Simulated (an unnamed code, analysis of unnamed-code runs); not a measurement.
# Migration in NaTaO3 (Cmcm): V_O hop (3.2 Å), charge 0, part 2 of 4

How high is the barrier when O changes place in NaTaO3 (Cmcm)? The case: V_O hop (3.2 Å), charge 0, in a cell of 40 host atoms with 1 O taken out.

unnamed code; plane-wave PAW DFT, PBEsol; nudged elastic band between two relaxed defect structures.

So far: The structure; Relaxation of the start point, charge 0.

### 3. Relaxation of the end point, charge 0

Level of this step: plane-wave PAW DFT, PBEsol; relaxation of all atoms of a defect supercell (unnamed code).

The end point is relaxed in the same cell and settings, so that the two energies compare.

The input, q0.end/input.yaml:

```yaml
crystal:
  lattice:
    - [7.73046221, 0.0, 0.0]
    - [0.0, 7.81271667, 0.0]
    - [0.0, 0.0, 7.81842712]
  atoms:
    - { symbol: Na, position: [0.0, 0.01057051, 0.25] }
    - { symbol: Na, position: [0.5, 0.51057051, 0.25] }
[... 2 atom lines left out ...]
    - { symbol: Na, position: [0.0, 0.50321817, 0.25] }
[... 1 atom line left out ...]
    - { symbol: Na, position: [0.0, 0.49678183, 0.75] }
[... 1 atom line left out ...]
    - { symbol: Ta, position: [0.25, 0.75, 0.5] }
    - { symbol: Ta, position: [0.75, 0.25, 0.5] }
[... 2 atom lines left out ...]
    - { symbol: Ta, position: [0.25, 0.25, 0.5] }
    - { symbol: Ta, position: [0.75, 0.75, 0.5] }
[... 2 atom lines left out ...]
    - { symbol: O, position: [0.21061293, 0.24381147, 0.25] }
[... 2 atom lines left out ...]
    - { symbol: O, position: [0.78938707, 0.75618853, 0.75] }
[... 3 atom lines left out ...]
    - { symbol: O, position: [0.78938707, 0.24381147, 0.25] }
[... 2 atom lines left out ...]
    - { symbol: O, position: [0.0, 0.21025195, 0.53856948] }
[... 3 atom lines left out ...]
    - { symbol: O, position: [0.0, 0.78974805, 0.46143052] }
[... 2 atom lines left out ...]
    - { symbol: O, position: [1.206519, 0.5, 0.5] }
[... 4 atom lines left out ...]
    - { symbol: O, position: [0.79140369, 0.5, 0.0] }
basis:
  ecutwfc: 420
  xc_grid: 2
hamiltonian:
  xc: pbesol
kpoints:
  mp_grid: { grid: [1, 1, 1], shift: [0.25, 0.25, 0.25] }
scf:
  occupations: { method: fixed }
  max_iter: 60
output:
  forces: true
relax:
  f_tol: 0.02
  max_steps: 70
  random_displacement: { amplitude: 0.03, seed: 6865 }
```

Started as:

```sh
$ dft run input.yaml --threads 4 --pin off --max-ram 7536MiB --backend cpu --events-out ev --progress --plain --runs-dir out
```

Numbers of over 12 decimals in the logs are rounded to 6 here.

Output:

```text
[...]
Crystal: 39 atoms, lattice volume = 472.201 Å³
Basis set: ecut = 420 eV, 9201 PW (Γ), exchange–correlation on 108×108×108 points (8 copies of the dense FFT grid, shifted against one another)
Bands: 196, of which v1, the nominal top of the filled ones, is band 157 counted from 1 (156 counted from 0)
Symmetry: 1 space group operations
k-points: 1
[...]
SCF iter   1: F=—  HF=-103201.375327 eV  |F-HF|=—  |Δ(HF+E_count)|=         —  Δρ=1.97e-2  dr2=2.35e0  ethr=1.77e-3  ⟨swp⟩=4.0  Hψ=633  notcnv=0  defer=33
[...]
SCF iter   8: F=-103200.800014 eV  HF=-103200.800019 eV  |F-HF|=4.80e-6  |Δ(HF+E_count)|=   7.97e-7  Δρ=3.70e-5  dr2=7.61e-6  ethr=3.18e-9  ⟨swp⟩=4.0  Hψ=583  notcnv=0
SCF 1 converged in 8 iterations: F = -103200.800014 eV  dr2 = 7.61e-6
[...]
- { symbol: Ta, position: [0.740334, 0.244828, 0.489767] }
    - { symbol: Ta, position: [0.249748, 0.748884, -0.002067] }
    - { symbol: Ta, position: [0.747146, 0.249656, -0.010460] }
    - { symbol: Ta, position: [0.243109, 0.252067, 0.500369] }
    - { symbol: Ta, position: [0.758611, 0.754074, 0.509074] }
    - { symbol: Ta, position: [0.249473, 0.249299, 0.000185] }
    - { symbol: Ta, position: [0.750373, 0.747154, 0.007486] }
    - { symbol: O, position: [0.207774, 0.270899, 0.249483] }
    - { symbol: O, position: [0.712460, 0.756511, 0.254517] }
    - { symbol: O, position: [0.288074, 0.228422, 0.749633] }
    - { symbol: O, position: [0.794223, 0.727930, 0.750809] }
    - { symbol: O, position: [0.219102, 0.783529, 0.750080] }
    - { symbol: O, position: [0.714472, 0.276293, 0.748652] }
    - { symbol: O, position: [0.281875, 0.718367, 0.249985] }
    - { symbol: O, position: [0.781432, 0.228025, 0.252112] }
[...]
- { symbol: O, position: [0.715239, -0.000476, -0.018264] }
    - { symbol: O, position: [0.702833, -0.000131, 0.531361] }
    - { symbol: O, position: [0.283836, -0.000177, 0.027607] }
    - { symbol: O, position: [0.785724, 0.498659, 0.022179] }
[key lines of the parts left out:]
SCF converged after 8 iterations
Free energy (F): -103201.361941 eV
Fermi energy:    10.258902 eV
```

It took 58 s on 4 threads of Arm Neoverse V2, shared host; peak memory 0.78 GiB; 3.6 min of CPU time.

Relaxation path:

```
step  energy less that of the first step (eV)  largest force component (eV/Å)
   1                                   0.0000                          1.8195
   2                                  -0.3773                          0.4183
   3                                  -0.4515                          0.4437
   4                                  -0.4798                          0.2389
   5                                  -0.4186                          0.8709
   6                                  -0.5133                          0.1256
   7                                  -0.5242                          0.1440
   8                                  -0.5309                          0.1257
   9                                  -0.5166                          0.2652
  10                                  -0.5521                          0.1178
  11                                  -0.5472                          0.2351
  12                                  -0.5594                          0.1163
  13                                  -0.5551                          0.1230
  14                                  -0.5603                          0.1002
  15                                  -0.5594                          0.0561
  16                                  -0.5612                          0.0282
  17                                  -0.5615                          0.0269
  18                                  -0.5615                          0.0299
  19                                  -0.5588                          0.0674
  20                                  -0.5619                          0.0051
```

Relaxation steps 5, 9, 11, 13, 15, 19 were tried and not accepted.

The atoms that moved most (Å, from the sites as typed, ahead of the random displacement, the mean shift of all atoms taken out):

```
atom      dx      dy      dz  length
 O37  -0.041   0.002   0.240   0.243
 O33  -0.084   0.002  -0.220   0.235
 O34   0.061   0.007   0.221   0.230
 O35   0.057   0.004  -0.221   0.229
 O21   0.070   0.216  -0.005   0.227
 O20   0.041  -0.218   0.001   0.222
 O38  -0.055   0.001   0.211   0.218
 O17  -0.018   0.215  -0.009   0.215
```

Neighbours of O34 at the end:

```csv
atom,distance (Å)
Ta13,1.967
Ta9,1.987
Na7,2.440
Na5,2.722
Na4,2.738
O27,2.751
O32,2.783
O28,2.788
O31,2.792
O19,2.797
O21,2.807
O23,2.816
O17,2.828
```

Read from the output:

```yaml
free_energy: -103201.3619 eV
largest_move_from_the_ideal_geometry_of_this_structure_a_common_shift_of_the_far_atoms_taken_out: 0.2567 Å
```

The relaxation gained 0.562 eV and ended with a largest force component of 0.0051 eV/Å. The end lies within 1 meV of the start.

(Part 2 of 4 ends here.)

[Logs are printed without paths, hosts, clocks, repeated set-up lines and the standing remarks that a program may print on its own settings, such as how far it seeks lower states.]

[Hosts, paths, dates, database ids (printed as entryN), source tags and the programs' standing remarks are cut or masked in the printed files.]
